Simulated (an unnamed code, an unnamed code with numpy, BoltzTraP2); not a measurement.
**Mg2NCl: deformation potentials from strained cells**

Aim: how do the band edges of Mg2NCl move and split under small strains? The cell was relaxed beforehand at this level; its volume lies 3.2 % under that of the starting entry.

Calculated with the unnamed code; DFT PBEsol, scalar-relativistic, plane waves, PAW.

**1. Set-up**

Symmetry: R-3m, No. 166, trigonal system. Conventional cell: a = 3.287 Å, b = 3.287 Å, c = 17.796 Å, α = 90.00°, β = 90.00°, γ = 120.00°. Nearest to Mg lie 3 N at 2.15 Å and 3 Cl at 2.73 Å and 3 Mg at 2.77 Å. N has 6 Mg at 2.15 Å nearest. Cl has 6 Mg at 2.73 Å nearest. Farther neighbours and most contacts between anions are not listed.

Coordinates:

```
Mg N Cl
1.0
     1.64350    0.94887    5.93193
    -1.64350    0.94887    5.93193
     0.00000   -1.89775    5.93193
Mg N Cl
2 1 1
Direct
  0.22320 0.22320 0.22320
  0.77680 0.77680 0.77680
  0.50000 0.50000 0.50000
  0.00000 0.00000 0.00000
```

**2. Tight relaxation**

The runs that follow take small differences, which need a base closer to rest than an ordinary relaxation gives.

File input.yaml:

```yaml
crystal:
  lattice:
    - [1.6434965372, 0.9488730035, 5.9319322633]
    - [-1.6434965372, 0.9488730035, 5.9319322633]
    - [0.0, -1.897746501, 5.9319321842]
  atoms:
    - { symbol: Mg, position: [0.2231994051, 0.2231994051, 0.2231994051] }
    - { symbol: Mg, position: [0.7768005949, 0.7768005949, 0.7768005949] }
    - { symbol: "N", position: [0.5, 0.5, 0.5] }
    - { symbol: Cl, position: [1.0, 0.0, 0.0] }
kpoints:
  mp_grid: { grid: [9, 9, 9] }
hamiltonian:
  xc: pbesol
scf:
  occupations: { method: fixed }
output:
  forces: true
  stress: true
  eigenvalues: true
relax:
  adjacent_minimum: "off"
  f_tol: 0.001
  max_steps: 60
  cell: { stress_tol: 0.01 }
```

Started as:

```
dft run input.yaml --threads 2 --pin off --max-ram 5120MiB --backend cpu --events-out ev --progress --plain --runs-dir out
```

Numbers of over 12 decimals in the logs are rounded to 6 here.

The log of the run:

```text
[...]
cell:  # Å, volume = 55.5040 Å³
    - [1.643497, 0.948873, 5.931932]
    - [-1.643497, 0.948873, 5.931932]
    - [0.0, -1.897747, 5.931932]
  atoms:
    - { symbol: Mg, position: [0.223199, 0.223199, 0.2231994051] }
    - { symbol: Mg, position: [0.7768005949, 0.7768005949, 0.7768005949] }
    - { symbol: N, position: [0.500000, 0.500000, 0.5] }
    - { symbol: Cl, position: [1.0, 5.551115123125783e-17, -5.551115123125783e-17] }
[key lines of the parts left out:]
SCF converged after 6 iterations
Free energy (F): -5268.257271 eV
Fermi energy:    7.634448 eV
P = ⅓ Tr σ = -0.0022 GPa (-0.022 kbar)
```

Wall time 4.2 s (2 threads of Arm Neoverse V2, shared host); peak memory 0.37 GiB; 8 s of CPU time.

Little changed from the start: no atom moved by 0.005 Å and no cell edge by 0.1 %.

Numbers from this step:

```yaml
free_energy: -5268.2573 eV
pressure: -0.002241 GPa
energy_per_atom: -1317.0643 eV
volume_per_atom: 13.88 Å³
vbm_k: 0, 0, 0
cbm_k: 0, 0, 0
gap_on_the_ground_state_mesh: 2.359 eV
direct_gap_on_the_ground_state_mesh: 2.359 eV
```

**3. Curvature at the band edges**

The curvature is taken from levels at small steps around each extremum, in 13 directions and at two step lengths.

File input.yaml:

```yaml
crystal:
  lattice:
    - [1.6434965372, 0.9488730034, 5.9319322633]
    - [-1.6434965372, 0.9488730034, 5.9319322633]
    - [0.0, -1.8977465011, 5.9319321842]
  atoms:
    - { symbol: Mg, position: [0.2231994051, 0.2231994051, 0.2231994051] }
    - { symbol: Mg, position: [0.7768005949, 0.7768005949, 0.7768005949] }
    - { symbol: "N", position: [0.5, 0.5, 0.5] }
    - { symbol: Cl, position: [1.0, 0.0, 0.0] }
kpoints:
  mp_grid: { grid: [9, 9, 9] }
hamiltonian:
  xc: pbesol
scf:
  occupations: { method: gaussian, width: 0.01 }
  n_extra_bands: 10
output:
  eigenvalues: true
  eigenstates:
    kpoints:
      - [0.0, 0.0, 0.0]
      - [0.002092565, -0.002092565, 0.0]
      - [0.001208143, 0.001208143, -0.002416286]
      - [0.007552771, 0.007552771, 0.007552771]
      - [0.002333953, -0.000625381, -0.001708572]
      - [0.000625381, -0.002333953, 0.001708572]
      - [0.006820282, 0.003860949, 0.005340615]
      - [-0.003860949, -0.006820282, -0.005340615]
      [... 151 more points cut here ...]
checkpoint:
  read: start.run
  write: ck
  compress: false
  write_wavefunctions: false
  write_every: 100000
```

The log of the run:

```text
Warning: checkpoint.read: basis.xc_grid differs: saved 2, current 1 (points along each axis for each point of the dense box; where the key is left out runs that use forces, runs that use the stress, dielectric runs by a finite field, finite-displacement phonons, runs of phonons.displacement_patterns under a GGA or a meta-GGA, phonons by method: dfpt, dielectric runs by the response, runs on support functions, runs on [...]
[...]
--- Band table (eV; the first three rows and the last of 85) ---
  k-point 0: bands = [... 12 lower, 5.2669, 6.6140, 7.6345, 7.6345, 9.9931, 12.9121, 16.2546, 16.4224, ... 6 higher]
  k-point 1: bands = [... 12 lower, 5.1534, 6.5883, 6.9063, 7.5263, 10.6680, 13.5302, 15.4145, 16.3934, ... 6 higher]
  k-point 2: bands = [... 12 lower, 4.8853, 5.5971, 6.5354, 7.2716, 11.7813, 13.7346, 14.8419, 15.1181, ... 6 higher]
  k-point 84: bands = [... 12 lower, 5.1601, 5.3220, 7.0397, 7.5079, 12.7370, 13.0070, 14.5461, 15.4751, ... 6 higher]
[key lines of the parts left out:]
SCF converged after 6 iterations
Free energy (F): -5268.257274 eV
Fermi energy:    8.813771 eV
```

Wall time 4.8 s (2 threads); peak memory 0.36 GiB.

This step gave:

| Item | Value |
| --- | --- |
| gap | 2.359 eV |
| least direct gap at the extrema | 2.359 eV |

Principal masses from central differences at 0.008 and 0.03 1/Å; none where several bands meet, where no mass tensor could be fitted or where the gap at the point is too small for a parabola. Band extrema:

```csv
band,point,k1,k2,k3,valleys in the zone,degeneracy,E - E_VBM (eV),direct gap there (eV),m1 (m_e),m2 (m_e),m3 (m_e),DOS mass of one valley (m_e),conductivity mass (m_e),non-parabolicity (1/eV)
conduction,Γ,0,0,0,1,1,2.359,2.359,0.195,0.265,0.265,0.239,0.236,-
conduction,F,0,-0.5,-0.5,3,1,3.159,3.895,0.286,0.67,0.675,0.506,0.464,-
valence,Γ,0,0,0,1,2,0,2.359,-,-,-,-,-,-
```

The refined gap is 2.359 eV, within a few meV of the value on the ground-state mesh.

**4. Strained cell: uniform, +0.5 %**

Uniform scaling of the cell gives the volume potentials and the stiffness against it.

The cell differs from the one that the last finished run ended in (a 6.228 → 6.259 Å, b 6.228 → 6.259 Å, c 6.228 → 6.259 Å).

File input.yaml:

```yaml
crystal:
  lattice:
    - [1.6517140199, 0.9536173684, 5.9615919246]
    - [-1.6517140199, 0.9536173684, 5.9615919246]
    - [0.0, -1.9072352336, 5.9615918451]
  atoms:
    - { symbol: Mg, position: [0.2231994051, 0.2231994051, 0.2231994051] }
    - { symbol: Mg, position: [0.7768005949, 0.7768005949, 0.7768005949] }
    - { symbol: "N", position: [0.5, 0.5, 0.5] }
    - { symbol: Cl, position: [1.0, 0.0, 0.0] }
kpoints:
  mp_grid: { grid: [9, 9, 9] }
hamiltonian:
  xc: pbesol
scf:
  occupations: { method: gaussian, width: 0.01 }
  n_extra_bands: 8
output:
  forces: true
  stress: true
  eigenvalues: true
  eigenstates: { kpoints: [[0.0, 0.0, 0.0], [0.0, 0.0, 0.0]] }
  write_potential: true
  volumetric_format: npy
relax:
  adjacent_minimum: "off"
  f_tol: 0.002
  max_steps: 30
```

The log of the run:

```text
[...]
--- Relaxed structure (3 steps of the walk, 3 accepted, 0 SCFs on fresh bases) ---
  F+E_penalty+E_count = -5268.25392395 eV   max|allowed force component| = 5.287e-4 eV/Å
  atoms:
    - { symbol: Mg, position: [0.222998, 0.222998, 0.222998] }
    - { symbol: Mg, position: [0.777002, 0.777002, 0.777002] }
    - { symbol: N, position: [0.5, 0.5, 0.5] }
    - { symbol: Cl, position: [1.000000, -5.551115123125783e-17, 0.0] }
[key lines of the parts left out:]
SCF converged after 6 iterations
Free energy (F): -5268.253924 eV
Fermi energy:    8.575538 eV
P = ⅓ Tr σ = -1.2652 GPa (-12.652 kbar)
```

Wall time 6.8 s (2 threads); peak memory 0.38 GiB.

Hardly anything moved in the relaxation; the energy changed by under 0.2 meV an atom.

From the run's Fermi level; bands 1 to 16 are filled. Levels at the listed points:

```csv
k1,k2,k3,band 14 (eV),band 15 (eV),band 16 (eV),band 17 (eV),band 18 (eV),band 19 (eV)
0,0,0,-2.137,-1.14,-1.14,1.14,4.119,7.359
0,0,0,-2.137,-1.14,-1.14,1.14,4.119,7.359
```

The pressure is -1.27 GPa.

**5. Strained cell: uniform, -0.5 %**

The same strain reversed: the difference of the two runs gives the linear term.

The cell differs from the one that the last finished run ended in (a 6.259 → 6.197 Å, b 6.259 → 6.197 Å, c 6.259 → 6.197 Å).

Changes to input.yaml since step 4:

```diff
@@ -2,5 +2,5 @@
   lattice:
-    - [1.6517140199, 0.9536173684, 5.9615919246]
-    - [-1.6517140199, 0.9536173684, 5.9615919246]
-    - [0.0, -1.9072352336, 5.9615918451]
+    - [1.6352790545, 0.9441286384, 5.902272602]
+    - [-1.6352790545, 0.9441286384, 5.902272602]
+    - [0.0, -1.8882577686, 5.9022725233]
   atoms:
```

The log of the run:

```text
[...]
Crystal: 4 atoms, lattice volume = 54.676 Å³
Basis set: ecut = 420 eV, 1087 PW (Γ), FFT grids on a1−a2, a2, −a2+a3, exchange–correlation on 48×90×48 points (8 copies of the dense FFT grid, shifted against one another)
Bands: 24, of which v1, the nominal top of the filled ones, is band 16 counted from 1 (15 counted from 0)
Symmetry: 12 space group operations
[...]
--- Relaxed structure (3 steps of the walk, 3 accepted, 0 SCFs on fresh bases) ---
  F+E_penalty+E_count = -5268.25384458 eV   max|allowed force component| = 9.459e-6 eV/Å
  atoms:
    - { symbol: Mg, position: [0.223401, 0.223401, 0.223401] }
    - { symbol: Mg, position: [0.776599, 0.776599, 0.776599] }
    - { symbol: N, position: [0.500000, 0.500000, 0.500000] }
    - { symbol: Cl, position: [1.000000, 0.0, -5.551115123125783e-17] }
[key lines of the parts left out:]
SCF converged after 7 iterations
Free energy (F): -5268.253845 eV
Fermi energy:    9.056708 eV
P = ⅓ Tr σ = 1.3475 GPa (13.475 kbar)
```

It took 6.9 s on 2 threads; peak memory 0.38 GiB; 13 s of CPU time.

No atom moved by 0.005 Å in the relaxation.

From the run's Fermi level; bands 1 to 16 are filled. Levels at the listed points:

```csv
k1,k2,k3,band 14 (eV),band 15 (eV),band 16 (eV),band 17 (eV),band 18 (eV),band 19 (eV)
0,0,0,-2.263,-1.219,-1.219,1.219,4.075,7.525
0,0,0,-2.263,-1.219,-1.219,1.219,4.075,7.525
```

The pressure is 1.35 GPa.

**6. Strained cell: along x, +0.5 %**

A stretch along x gives the potentials and stresses for that axis.

Changes to input.yaml since step 5:

```diff
@@ -2,5 +2,5 @@
   lattice:
-    - [1.6352790545, 0.9441286384, 5.902272602]
-    - [-1.6352790545, 0.9441286384, 5.902272602]
-    - [0.0, -1.8882577686, 5.9022725233]
+    - [1.6517140199, 0.9488730034, 5.9319322633]
+    - [-1.6517140199, 0.9488730034, 5.9319322633]
+    - [0.0, -1.8977465011, 5.9319321842]
   atoms:
```

The log of the run:

```text
[...]
Crystal: 4 atoms, lattice volume = 55.782 Å³
Basis set: ecut = 420 eV, 1099 PW (Γ), FFT grids on a1−a2, a2, −a2+a3, exchange–correlation on 48×90×48 points (8 copies of the dense FFT grid, shifted against one another)
Bands: 24, of which v1, the nominal top of the filled ones, is band 16 counted from 1 (15 counted from 0)
Symmetry: 4 space group operations
[...]
--- Relaxed structure (3 steps of the walk, 3 accepted, 0 SCFs on fresh bases) ---
  F+E_penalty+E_count = -5268.25634959 eV   max|allowed force component| = 1.202e-3 eV/Å
  atoms:
    - { symbol: Mg, position: [0.223210, 0.223210, 0.223060] }
    - { symbol: Mg, position: [0.776790, 0.776790, 0.776940] }
    - { symbol: N, position: [0.500000, 0.500000, 0.5] }
    - { symbol: Cl, position: [1.0, 5.551115123125783e-17, 0.0] }
[key lines of the parts left out:]
SCF converged after 7 iterations
Free energy (F): -5268.256350 eV
Fermi energy:    8.743724 eV
P = ⅓ Tr σ = -0.4693 GPa (-4.693 kbar)
```

It took 16 s on 2 threads; peak memory 0.48 GiB; 31 s of CPU time.

No atom moved by 0.005 Å in the relaxation.

From the run's Fermi level; bands 1 to 16 are filled. Levels at the listed points:

```csv
k1,k2,k3,band 14 (eV),band 15 (eV),band 16 (eV),band 17 (eV),band 18 (eV),band 19 (eV)
0,0,0,-2.171,-1.191,-1.166,1.166,4.075,7.423
0,0,0,-2.171,-1.191,-1.166,1.166,4.075,7.423
```

**7. Strained cell: along x, -0.5 %**

The same strain reversed: the difference of the two runs gives the linear term.

Changes to input.yaml since step 6:

```diff
@@ -2,4 +2,4 @@
   lattice:
-    - [1.6517140199, 0.9488730034, 5.9319322633]
-    - [-1.6517140199, 0.9488730034, 5.9319322633]
+    - [1.6352790545, 0.9488730034, 5.9319322633]
+    - [-1.6352790545, 0.9488730034, 5.9319322633]
     - [0.0, -1.8977465011, 5.9319321842]
```

The log of the run:

```text
[...]
Crystal: 4 atoms, lattice volume = 55.226 Å³
Basis set: ecut = 420 eV, 1095 PW (Γ), FFT grids on a1−a2, a2, −a2+a3, exchange–correlation on 48×90×48 points (8 copies of the dense FFT grid, shifted against one another)
Bands: 24, of which v1, the nominal top of the filled ones, is band 16 counted from 1 (15 counted from 0)
Symmetry: 4 space group operations
[...]
--- Relaxed structure (2 steps of the walk, 2 accepted, 0 SCFs on fresh bases) ---
  F+E_penalty+E_count = -5268.25633993 eV   max|allowed force component| = 1.615e-3 eV/Å
  atoms:
    - { symbol: Mg, position: [0.223216, 0.223216, 0.223284] }
    - { symbol: Mg, position: [0.776784, 0.776784, 0.776716] }
    - { symbol: N, position: [0.500000, 0.500000, 0.500000] }
    - { symbol: Cl, position: [1.0, 5.551115123125783e-17, 0.0] }
[key lines of the parts left out:]
SCF converged after 6 iterations
Free energy (F): -5268.256340 eV
Fermi energy:    8.897004 eV
P = ⅓ Tr σ = 0.4810 GPa (4.810 kbar)
```

Run time: 11 s. Hardware: 2 threads; peak memory 0.48 GiB; 22 s of CPU time.

Hardly anything moved in the relaxation; the energy changed by under 0.2 meV an atom.

From the run's Fermi level; bands 1 to 16 are filled. Levels at the listed points:

```csv
k1,k2,k3,band 14 (eV),band 15 (eV),band 16 (eV),band 17 (eV),band 18 (eV),band 19 (eV)
0,0,0,-2.241,-1.206,-1.18,1.18,4.109,7.446
0,0,0,-2.241,-1.206,-1.18,1.18,4.109,7.446
```

**8. Strained cell: along z, +0.5 %**

A stretch along z gives the potentials and stresses for that axis.

Changes to input.yaml since step 7:

```diff
@@ -2,5 +2,5 @@
   lattice:
-    - [1.6352790545, 0.9488730034, 5.9319322633]
-    - [-1.6352790545, 0.9488730034, 5.9319322633]
-    - [0.0, -1.8977465011, 5.9319321842]
+    - [1.6434965372, 0.9488730034, 5.9615919246]
+    - [-1.6434965372, 0.9488730034, 5.9615919246]
+    - [0.0, -1.8977465011, 5.9615918451]
   atoms:
```

The log of the run:

```text
[...]
Crystal: 4 atoms, lattice volume = 55.782 Å³
Basis set: ecut = 420 eV, 1099 PW (Γ), FFT grids on a1−a2, a2, −a2+a3, exchange–correlation on 48×90×48 points (8 copies of the dense FFT grid, shifted against one another)
Bands: 24, of which v1, the nominal top of the filled ones, is band 16 counted from 1 (15 counted from 0)
Symmetry: 12 space group operations
[...]
--- Relaxed structure (2 steps of the walk, 2 accepted, 0 SCFs on fresh bases) ---
  F+E_penalty+E_count = -5268.25659723 eV   max|allowed force component| = 5.498e-4 eV/Å
  atoms:
    - { symbol: Mg, position: [0.223080, 0.223080, 0.223080] }
    - { symbol: Mg, position: [0.776920, 0.776920, 0.776920] }
    - { symbol: N, position: [0.500000, 0.500000, 0.500000] }
    - { symbol: Cl, position: [1.0, 0.0, 0.0] }
[key lines of the parts left out:]
SCF converged after 6 iterations
Free energy (F): -5268.256597 eV
Fermi energy:    8.726615 eV
P = ⅓ Tr σ = -0.3535 GPa (-3.535 kbar)
```

Wall time 5 s (2 threads); peak memory 0.38 GiB.

From the run's Fermi level; bands 1 to 16 are filled. Levels at the listed points:

```csv
k1,k2,k3,band 14 (eV),band 15 (eV),band 16 (eV),band 17 (eV),band 18 (eV),band 19 (eV)
0,0,0,-2.206,-1.154,-1.154,1.154,4.154,7.382
0,0,0,-2.206,-1.154,-1.154,1.154,4.154,7.382
```

**9. Strained cell: along z, -0.5 %**

The opposite sign, so that central differences cancel the even orders.

Changes to input.yaml since step 8:

```diff
@@ -2,5 +2,5 @@
   lattice:
-    - [1.6434965372, 0.9488730034, 5.9615919246]
-    - [-1.6434965372, 0.9488730034, 5.9615919246]
-    - [0.0, -1.8977465011, 5.9615918451]
+    - [1.6434965372, 0.9488730034, 5.902272602]
+    - [-1.6434965372, 0.9488730034, 5.902272602]
+    - [0.0, -1.8977465011, 5.9022725233]
   atoms:
```

The log of the run:

```text
[...]
Crystal: 4 atoms, lattice volume = 55.226 Å³
Basis set: ecut = 420 eV, 1093 PW (Γ), FFT grids on a1−a2, a2, −a2+a3, exchange–correlation on 48×90×48 points (8 copies of the dense FFT grid, shifted against one another)
Bands: 24, of which v1, the nominal top of the filled ones, is band 16 counted from 1 (15 counted from 0)
Symmetry: 12 space group operations
[...]
--- Relaxed structure (2 steps of the walk, 2 accepted, 0 SCFs on fresh bases) ---
  F+E_penalty+E_count = -5268.25658232 eV   max|allowed force component| = 1.440e-3 eV/Å
  atoms:
    - { symbol: Mg, position: [0.223316, 0.223316, 0.223316] }
    - { symbol: Mg, position: [0.776684, 0.776684, 0.776684] }
    - { symbol: N, position: [0.500000, 0.500000, 0.500000] }
    - { symbol: Cl, position: [1.000000, 0.0, 5.551115123125783e-17] }
[key lines of the parts left out:]
SCF converged after 6 iterations
Free energy (F): -5268.256582 eV
Fermi energy:    8.901203 eV
P = ⅓ Tr σ = 0.3613 GPa (3.613 kbar)
```

Elapsed: 5 s, on 2 threads; peak memory 0.38 GiB.

From the run's Fermi level; bands 1 to 16 are filled. Levels at the listed points:

```csv
k1,k2,k3,band 14 (eV),band 15 (eV),band 16 (eV),band 17 (eV),band 18 (eV),band 19 (eV)
0,0,0,-2.193,-1.205,-1.205,1.205,4.042,7.501
0,0,0,-2.193,-1.205,-1.205,1.205,4.042,7.501
```

**10. Deformation potentials**

Levels of different cells share no zero. Differences between bands need none; single edges are taken against a deep semicore band.

This step: DFT PBEsol, scalar-relativistic, plane waves, PAW (unnamed code with numpy post-processing).

This step gave:

- modulus for uniform scaling (Voigt): 87.1 GPa
- conduction volume potential: -3.774 eV, from the deepest semicore band
- valence volume potential: 1.497 eV, from the deepest semicore band
- longitudinal constants: 214.1, 214.1, 160.5 GPa, along x, y and z of the run's Cartesian frame, ions relaxed
- effective acoustic potentials: 5.78, 2.54 eV, electrons and holes, as the scattering model takes them: the volume part, with a shear part where a uniaxial potential or b and d were obtained; below cubic symmetry the r.m.s. over the strain directions that were run, each counted once
- bulk modulus: 84.7 GPa
- volume deformation potential of the gap: -5.271 eV, dE_gap/dlnV
- pressure coefficient of the gap: 71.1 meV/GPa

Central differences at +-0.005; hydro per unit volume strain; mean over a degenerate set; potential at the nuclei: smooth potential under a Gaussian of 0.2 Å, mean over atoms; neither reference gives absolute potentials. Deformation, by row:

```csv
strain,band,point,kx (Å⁻¹),ky (Å⁻¹),kz (Å⁻¹),"dE/d(strain), from the electrostatic potential at the nuclei (eV)",the same from the deepest semicore band (eV),lowest branch less the mean (eV),highest branch less the mean (eV)
hydro,conduction,Γ,0,0,0,-,-3.774,-,-
hydro,valence,Γ,0,0,0,-,1.497,0,0
xx,conduction,Γ,0,0,0,-,-1.662,-,-
xx,valence,Γ,0,0,0,-,1.181,-2.554,2.554
zz,conduction,Γ,0,0,0,-,-8,-,-
zz,valence,Γ,0,0,0,-,2.225,0,0
```

One per cent more volume, by uniform scaling, moves the gap of 2.36 eV by -53 meV.

**11. Results**

```json
{
 "modulus for uniform scaling (Voigt)": "87.1 GPa",
 "conduction volume potential": "-3.774 eV, from the deepest semicore band",
 "valence volume potential": "1.497 eV, from the deepest semicore band",
 "longitudinal constants": "214.1, 214.1, 160.5 GPa, along x, y and z of the run's Cartesian frame, ions relaxed",
 "effective acoustic potentials": "5.78, 2.54 eV, electrons and holes, as the scattering model takes them: the volume part, with a shear part where a uniaxial potential or b and d were obtained; below cubic symmetry the r.m.s. over the strain directions that were run, each counted once",
 "bulk modulus": "84.7 GPa",
 "volume deformation potential of the gap": "-5.271 eV, dE_gap/dlnV",
 "pressure coefficient of the gap": "71.1 meV/GPa"
}
```

The gap changes by -5.27 eV per unit of uniform volume strain, and by 71 meV per GPa of hydrostatic pressure. Uniform shrinking of the cell opens the gap. Pressure strains the axes unevenly, so the pressure coefficient follows from the strain along each axis and is not the volume potential over the bulk modulus. Differences between bands need no reference. Shifts of a single edge depend on the reference, and the one used here is not absolute. Heavy hole masses rest on level differences of a few meV, which the changing plane-wave count disturbs at this cutoff; they can be off by a quarter. Below cubic symmetry pressure strains the axes unequally, so the pressure coefficient is built from the potentials along the axes and differs from −a/B.

[Launcher and loader lines and one remark on files are left out of these logs.]

[Logs are printed without paths, hosts, clocks, repeated set-up lines and the standing remarks that a program may print on its own settings, such as how far it seeks lower states.]

[Hosts, paths, dates, database ids (printed as entryN), source tags and the programs' standing remarks are cut or masked in the printed files.]
